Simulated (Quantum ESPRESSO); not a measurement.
# LiF (Fm-3m): phonons against volume, part 3 of 8

Which modes of LiF drive its thermal expansion?

Experimental results on record:
- volume expansion coefficient 99.6 1e-6/K and heat capacity C_P per formula unit 42 J/mol/K near room temperature (given in “High-Throughput Prediction of Finite-Temperature Properties using the Quasi-Harmonic Approximation”, 2016, arXiv:1603.06924)
- volume expansion coefficient 106.5 1e-6/K near room temperature (given in “Descriptors for thermal expansion in solids”, 2017, arXiv:1701.03966)

Quantum ESPRESSO 7.5; DFT LDA, scalar-relativistic, plane waves, GBRV ultrasoft pseudopotentials.

So far. Step 2 (A first coarse run): The start is under -6.2 GPa at this level and looks like an insulator or semiconductor on this mesh. Step 3 (Finding the static equilibrium): After the last step pw.x solved the final cell once more on a basis chosen for it, which moves the energy without moving the atoms.

**4. Ground state at this cell**

A tight ground state at this cell gives the energy of this member; its pressure is the stress at this cutoff, which can carry an offset from the finite basis.

scf.in

```
&CONTROL
  calculation = 'scf'
  prefix      = 'x'
  outdir      = './tmp'
  pseudo_dir  = './pseudo'
  tprnfor     = .true.
  tstress     = .true.
/
&SYSTEM
  ibrav       = 0
  nat         = 2
  ntyp        = 2
  ecutwfc     = 45.0
  ecutrho     = 270.0
  occupations = 'fixed'
  nbnd        = 7
/
&ELECTRONS
  conv_thr         = 1.0d-12
  mixing_beta      = 0.7
  electron_maxstep = 100
/
ATOMIC_SPECIES
 Li      6.9400  Li.upf
 F      18.9984  F.upf
CELL_PARAMETERS angstrom
     0.000000000    1.955965703    1.955965703
     1.955965703    0.000000000    1.955965703
     1.955965703    1.955965703    0.000000000
ATOMIC_POSITIONS crystal
 Li     0.000000000   0.000000000   0.000000000
 F      0.500000000   0.500000000   0.500000000
K_POINTS automatic
 12 12 12 0 0 0
```

The run is started by

```console
> OMP_NUM_THREADS=1 mpirun -n 8 pw.x -nk 8 -in scf.in > scf.out
```

Log:

```text
[banner, memory and clock lines left out]
Program PWSCF v.7.5

     Message from routine setup:
     using ibrav=0 with symmetry is DISCOURAGED, use correct ibrav instead

     G-vector sticks info

     bravais-lattice index     =            0
     lattice parameter (alat)  =       5.2273  a.u.
     unit-cell volume          =     100.9974 (a.u.)^3
     number of atoms/cell      =            2
     number of atomic types    =            2
     number of electrons       =        10.00
     number of Kohn-Sham states=            7
     kinetic-energy cutoff     =      45.0000  Ry
     charge density cutoff     =     270.0000  Ry
     scf convergence threshold =      1.0E-12
     mixing beta               =       0.7000
     number of iterations used =            8  plain     mixing
     Exchange-correlation=  SLA  PZ   NOGX NOGC
                           (   1   1   0   0   0   0   0)

     celldm(1)=   5.227272  celldm(2)=   0.000000  celldm(3)=   0.000000
     celldm(4)=   0.000000  celldm(5)=   0.000000  celldm(6)=   0.000000

     crystal axes: (cart. coord. in units of alat)
               a(1) = (   0.000000   0.707107   0.707107 )
               a(2) = (   0.707107   0.000000   0.707107 )
               a(3) = (   0.707107   0.707107   0.000000 )

     reciprocal axes: (cart. coord. in units 2 pi/alat)
               b(1) = ( -0.707107  0.707107  0.707107 )
               b(2) = (  0.707107 -0.707107  0.707107 )
               b(3) = (  0.707107  0.707107 -0.707107 )

     PseudoPot. # 1 for Li read from file:
     ./pseudo/Li.upf
     Pseudo is Ultrasoft, Zval =  3.0
     Using radial grid of  751 points,  5 beta functions with:
                l(1) =   0
                l(2) =   0
                l(3) =   0
                l(4) =   1
                l(5) =   1
     Q(r) pseudized with 10 coefficients,  rinner =    1.150   1.150   1.150

     PseudoPot. # 2 for F  read from file:
     ./pseudo/F.upf
     Pseudo is Ultrasoft, Zval =  7.0
     Using radial grid of  799 points,  4 beta functions with:
                l(1) =   0
                l(2) =   0
                l(3) =   1
                l(4) =   1
     Q(r) pseudized with  8 coefficients,  rinner =    0.950   0.950   0.950

     atomic species   valence    mass     pseudopotential
     Li                3.00     6.94000     Li( 1.00)
     F                 7.00    18.99840     F ( 1.00)

     48 Sym. Ops., with inversion, found

   Cartesian axes

     site n.     atom                  positions (alat units)
         1        Li     tau(   1) = (   0.0000000   0.0000000   0.0000000  )
         2        F      tau(   2) = (   0.7071068   0.7071068   0.7071068  )

     number of k points=    72
                       cart. coord. in units 2pi/alat
        k(    1) = (   0.0000000   0.0000000   0.0000000), wk =   0.0011574
        k(    2) = (   0.0589256   0.0589256  -0.0589256), wk =   0.0092593
        k(    3) = (   0.1178511   0.1178511  -0.1178511), wk =   0.0092593
        k(    4) = (   0.1767767   0.1767767  -0.1767767), wk =   0.0092593
        k(    5) = (   0.2357023   0.2357023  -0.2357023), wk =   0.0092593
        k(    6) = (   0.2946278   0.2946278  -0.2946278), wk =   0.0092593
        k(    7) = (  -0.3535534  -0.3535534   0.3535534), wk =   0.0046296
        k(    8) = (   0.1178511   0.0000000  -0.0000000), wk =   0.0069444
        k(    9) = (   0.1767767   0.0589256  -0.0589256), wk =   0.0277778
        k(   10) = (   0.2357023   0.1178511  -0.1178511), wk =   0.0277778
        k(   11) = (   0.2946278   0.1767767  -0.1767767), wk =   0.0277778
        k(   12) = (   0.3535534   0.2357023  -0.2357023), wk =   0.0277778
        k(   13) = (  -0.2946278  -0.4124790   0.4124790), wk =   0.0277778
        k(   14) = (  -0.2357023  -0.3535534   0.3535534), wk =   0.0277778
        k(   15) = (  -0.1767767  -0.2946278   0.2946278), wk =   0.0277778
        k(   16) = (  -0.1178511  -0.2357023   0.2357023), wk =   0.0277778
[...]
k(   65) = (  -0.2357023  -0.4714045   0.7071068), wk =   0.0277778
        k(   66) = (  -0.1767767  -0.4124790   0.6481812), wk =   0.0555556
        k(   67) = (  -0.1178511  -0.3535534   0.5892557), wk =   0.0277778
        k(   68) = (  -0.1178511  -0.4714045   0.7071068), wk =   0.0277778
        k(   69) = (  -0.0589256  -0.4124790   0.6481812), wk =   0.0555556
        k(   70) = (   0.0000000  -0.3535534   0.5892557), wk =   0.0277778
        k(   71) = (  -0.7071068   0.2357023   0.0000000), wk =   0.0138889
        k(   72) = (  -0.7071068   0.3535534   0.0000000), wk =   0.0069444

     Dense  grid:     7631 G-vectors     FFT dimensions: (  27,  27,  27)

     Smooth grid:     4111 G-vectors     FFT dimensions: (  24,  24,  24)

     Initial potential from superposition of free atoms

     starting charge       9.5492, renormalised to      10.0000
     Starting wfcs are    9 randomized atomic wfcs

     per-process dynamical memory:    10.5 Mb

     Self-consistent Calculation

     iteration #  1     ecut=    45.00 Ry     beta= 0.70
     Davidson diagonalization with overlap
     ethr =  1.00E-02,  avg # of iterations =  3.4

     Threshold (ethr) on eigenvalues was too large:
     Diagonalizing with lowered threshold

     Davidson diagonalization with overlap
     ethr =  3.24E-04,  avg # of iterations =  1.7

     total energy              =     -63.13338841 Ry
     estimated scf accuracy    <       0.03412814 Ry

     iteration #  2     ecut=    45.00 Ry     beta= 0.70
     Davidson diagonalization with overlap
     ethr =  3.41E-04,  avg # of iterations =  2.0

     total energy              =     -63.13693795 Ry
     estimated scf accuracy    <       0.01098119 Ry

     iteration #  3     ecut=    45.00 Ry     beta= 0.70
     Davidson diagonalization with overlap
     ethr =  1.10E-04,  avg # of iterations =  2.0

     total energy              =     -63.13995455 Ry
     estimated scf accuracy    <       0.00106527 Ry

     iteration #  4     ecut=    45.00 Ry     beta= 0.70
     Davidson diagonalization with overlap
     ethr =  1.07E-05,  avg # of iterations =  2.7

     total energy              =     -63.14013852 Ry
     estimated scf accuracy    <       0.00000486 Ry

     iteration #  5     ecut=    45.00 Ry     beta= 0.70
     Davidson diagonalization with overlap
     ethr =  4.86E-08,  avg # of iterations =  3.7

     total energy              =     -63.14014374 Ry
     estimated scf accuracy    <       0.00000165 Ry

     iteration #  6     ecut=    45.00 Ry     beta= 0.70
     Davidson diagonalization with overlap
     ethr =  1.65E-08,  avg # of iterations =  2.0

[...]
total energy              =     -63.14014406 Ry
     estimated scf accuracy    <          4.3E-10 Ry

     iteration #  8     ecut=    45.00 Ry     beta= 0.70
     Davidson diagonalization with overlap
     ethr =  4.29E-12,  avg # of iterations =  1.2

     total energy              =     -63.14014406 Ry
     estimated scf accuracy    <          3.7E-11 Ry

     iteration #  9     ecut=    45.00 Ry     beta= 0.70
     Davidson diagonalization with overlap
     ethr =  3.66E-13,  avg # of iterations =  2.0

     End of self-consistent calculation

          k = 0.0000 0.0000 0.0000 (   531 PWs)   bands (ev):

   -38.3487 -18.6387   1.1956   1.1956   1.1956  10.8372  25.7969

          k = 0.0589 0.0589-0.0589 (   531 PWs)   bands (ev):

   -38.3419 -18.6078   0.9678   1.1769   1.1769  11.0376  23.3778

          k = 0.1179 0.1179-0.1179 (   525 PWs)   bands (ev):

   -38.3236 -18.5216   0.3842   1.1266   1.1266  11.5080  21.0755

          k = 0.1768 0.1768-0.1768 (   522 PWs)   bands (ev):

   -38.2984 -18.3990  -0.3454   1.0599   1.0599  11.9535  19.5156

          k = 0.2357 0.2357-0.2357 (   516 PWs)   bands (ev):

   -38.2733 -18.2704  -1.0204   0.9955   0.9955  12.1326  18.7809

          k = 0.2946 0.2946-0.2946 (   516 PWs)   bands (ev):

   -38.2549 -18.1721  -1.4896   0.9497   0.9497  12.0843  18.6240

          k =-0.3536-0.3536 0.3536 (   502 PWs)   bands (ev):

   -38.2481 -18.1352  -1.6571   0.9332   0.9332  12.0320  18.6343

          k = 0.1179 0.0000-0.0000 (   532 PWs)   bands (ev):

   -38.3397 -18.5968   0.9972   1.1136   1.1136  11.1182  24.0940

          k = 0.1768 0.0589-0.0589 (   526 PWs)   bands (ev):

   -38.3254 -18.5270   0.5475   1.0247   1.0853  11.5377  21.6572

          k = 0.2357 0.1179-0.1179 (   523 PWs)   bands (ev):

   -38.3026 -18.4134  -0.1329   0.9357   1.0242  12.0533  19.8048

          k = 0.2946 0.1768-0.1768 (   513 PWs)   bands (ev):

   -38.2776 -18.2830  -0.8195   0.8706   0.9245  12.3810  18.7491

          k = 0.3536 0.2357-0.2357 (   515 PWs)   bands (ev):

   -38.2571 -18.1711  -1.3495   0.8145   0.8459  12.4263  18.3742

          k =-0.2946-0.4125 0.4125 (   512 PWs)   bands (ev):

   -38.2465 -18.1120  -1.6112   0.7244   0.8670  12.3676  18.3068

          k =-0.2357-0.3536 0.3536 (   516 PWs)   bands (ev):

   -38.2487 -18.1251  -1.5516   0.6784   0.9278  12.3753  18.2863

          k =-0.1768-0.2946 0.2946 (   514 PWs)   bands (ev):

   -38.2631 -18.2062  -1.1837   0.6892   1.0128  12.4117  18.3764

          k =-0.1179-0.2357 0.2357 (   522 PWs)   bands (ev):

   -38.2859 -18.3288  -0.5856   0.7568   1.1006  12.2707  18.9126

          k =-0.0589-0.1768 0.1768 (   517 PWs)   bands (ev):

[...]
k =-0.0000-0.1179 0.1179 (   527 PWs)   bands (ev):

[...]
k = 0.2357 0.0000-0.0000 (   516 PWs)   bands (ev):

[...]
k = 0.2946 0.0589-0.0589 (   521 PWs)   bands (ev):

[...]
k = 0.3536 0.1179-0.1179 (   517 PWs)   bands (ev):

[...]
k = 0.4125 0.1768-0.1768 (   514 PWs)   bands (ev):

[...]
k =-0.2357-0.4714 0.4714 (   516 PWs)   bands (ev):

[...]
k =-0.1768-0.4125 0.4125 (   521 PWs)   bands (ev):

[...]
k =-0.1179-0.3536 0.3536 (   513 PWs)   bands (ev):

[...]
k =-0.0589-0.2946 0.2946 (   515 PWs)   bands (ev):

[...]
k = 0.0000-0.2357 0.2357 (   521 PWs)   bands (ev):

[...]
k = 0.3536 0.0000 0.0000 (   528 PWs)   bands (ev):

[...]
k = 0.4125 0.0589-0.0589 (   514 PWs)   bands (ev):

[...]
k = 0.4714 0.1179-0.1179 (   515 PWs)   bands (ev):

[...]
k =-0.1768-0.5303 0.5303 (   516 PWs)   bands (ev):

[...]
k =-0.1179-0.4714 0.4714 (   518 PWs)   bands (ev):

[...]
k =-0.0589-0.4125 0.4125 (   516 PWs)   bands (ev):

[...]
k = 0.0000-0.3536 0.3536 (   512 PWs)   bands (ev):

[...]
k = 0.4714 0.0000-0.0000 (   512 PWs)   bands (ev):

[...]
k = 0.5303 0.0589-0.0589 (   511 PWs)   bands (ev):

[...]
k =-0.1179-0.5893 0.5893 (   513 PWs)   bands (ev):

[...]
k =-0.0589-0.5303 0.5303 (   510 PWs)   bands (ev):

[...]
k = 0.5893 0.0000-0.0000 (   504 PWs)   bands (ev):

[...]
k = 0.0000-0.5893 0.5893 (   500 PWs)   bands (ev):

[...]
k =-0.7071 0.0000 0.0000 (   524 PWs)   bands (ev):

[...]
k = 0.2357 0.1179 0.0000 (   520 PWs)   bands (ev):

[...]
k = 0.2946 0.1768-0.0589 (   518 PWs)   bands (ev):

[...]
k = 0.3536 0.2357-0.1179 (   516 PWs)   bands (ev):

[...]
k = 0.3536 0.1179 0.0000 (   519 PWs)   bands (ev):

[...]
k = 0.4125 0.1768-0.0589 (   518 PWs)   bands (ev):

[...]
k = 0.0000-0.2357 0.3536 (   514 PWs)   bands (ev):

[...]
k = 0.4714 0.1179-0.0000 (   515 PWs)   bands (ev):

[...]
k =-0.1179-0.5893 0.7071 (   505 PWs)   bands (ev):

[...]
k =-0.0589-0.5303 0.6482 (   508 PWs)   bands (ev):

[...]
k =-0.0000-0.4714 0.5893 (   510 PWs)   bands (ev):

[...]
k =-0.7071 0.1179-0.0000 (   498 PWs)   bands (ev):

[...]
k =-0.2357-0.4714 0.7071 (   512 PWs)   bands (ev):

   -38.2437 -18.0171  -1.2266  -0.2821   0.5944  14.3825  17.3109

          k =-0.1768-0.4125 0.6482 (   510 PWs)   bands (ev):

   -38.2323 -17.9303  -1.3434  -0.6327   0.5116  14.8550  16.9527

          k =-0.1179-0.3536 0.5893 (   510 PWs)   bands (ev):

   -38.2281 -17.8979  -1.3732  -0.7692   0.4764  14.9858  16.9024

          k =-0.1179-0.4714 0.7071 (   505 PWs)   bands (ev):

   -38.2277 -17.8649  -1.6395  -0.5482   0.3235  15.7082  16.9469

          k =-0.0589-0.4125 0.6482 (   511 PWs)   bands (ev):

   -38.2234 -17.8346  -1.4940  -0.9039   0.3276  16.0433  16.6713

          k = 0.0000-0.3536 0.5893 (   511 PWs)   bands (ev):

   -38.2251 -17.8589  -1.1884  -1.1389   0.3994  15.7151  16.6141

          k =-0.7071 0.2357 0.0000 (   506 PWs)   bands (ev):

   -38.2220 -17.8043  -1.8076  -0.6437   0.2275  16.4569  16.8274

          k =-0.7071 0.3536 0.0000 (   516 PWs)   bands (ev):

   -38.2215 -17.8150  -1.2504  -1.2504   0.2968  16.5526  16.5526

     highest occupied, lowest unoccupied level (ev):     1.1967   10.8372

!    total energy              =     -63.14014406 Ry
     estimated scf accuracy    <          1.9E-13 Ry

     The total energy is the sum of the following terms:
     one-electron contribution =     -24.97225685 Ry
     hartree contribution      =      16.54569235 Ry
     xc contribution           =     -12.55035090 Ry
     ewald contribution        =     -42.16322867 Ry

     convergence has been achieved in   9 iterations

     Forces acting on atoms (cartesian axes, Ry/au):

     atom    1 type  1   force =     0.00000000    0.00000000   -0.00000000
     atom    2 type  2   force =    -0.00000000   -0.00000000    0.00000000

     Total force =     0.000000     Total SCF correction =     0.000000

     Computing stress (Cartesian axis) and pressure

          total   stress  (Ry/bohr**3)                   (kbar)     P=       -0.10
  -0.00000068  -0.00000000  -0.00000000           -0.10       -0.00       -0.00
  -0.00000000  -0.00000068  -0.00000000           -0.00       -0.10       -0.00
  -0.00000000  -0.00000000  -0.00000068           -0.00       -0.00       -0.10

     XML data file, charge density, pseudopotentials, collected wavefunctions
```

The job ended after 1.3 s (8 MPI ranks of Arm Neoverse V2, shared host).

Numbers from this step:

```yaml
pressure: -0.01 GPa
gap_on_the_k_mesh: 9.640 eV
```

On a basis chosen for the relaxed cell the pressure is -0.01 GPa, small enough for phonons.

(Continued in part 4 of 8.)

[Logs are printed without paths, hosts, clocks, repeated set-up lines and the standing remarks that a program may print on its own settings, such as how far it seeks lower states.]

[Hosts, paths, dates, database ids (printed as entryN), source tags and the programs' standing remarks are cut or masked in the printed files.]

[A step with changed settings may run another functional than the one named; its input shows which.]

[Of the runs on displaced cells, only some may be shown.]
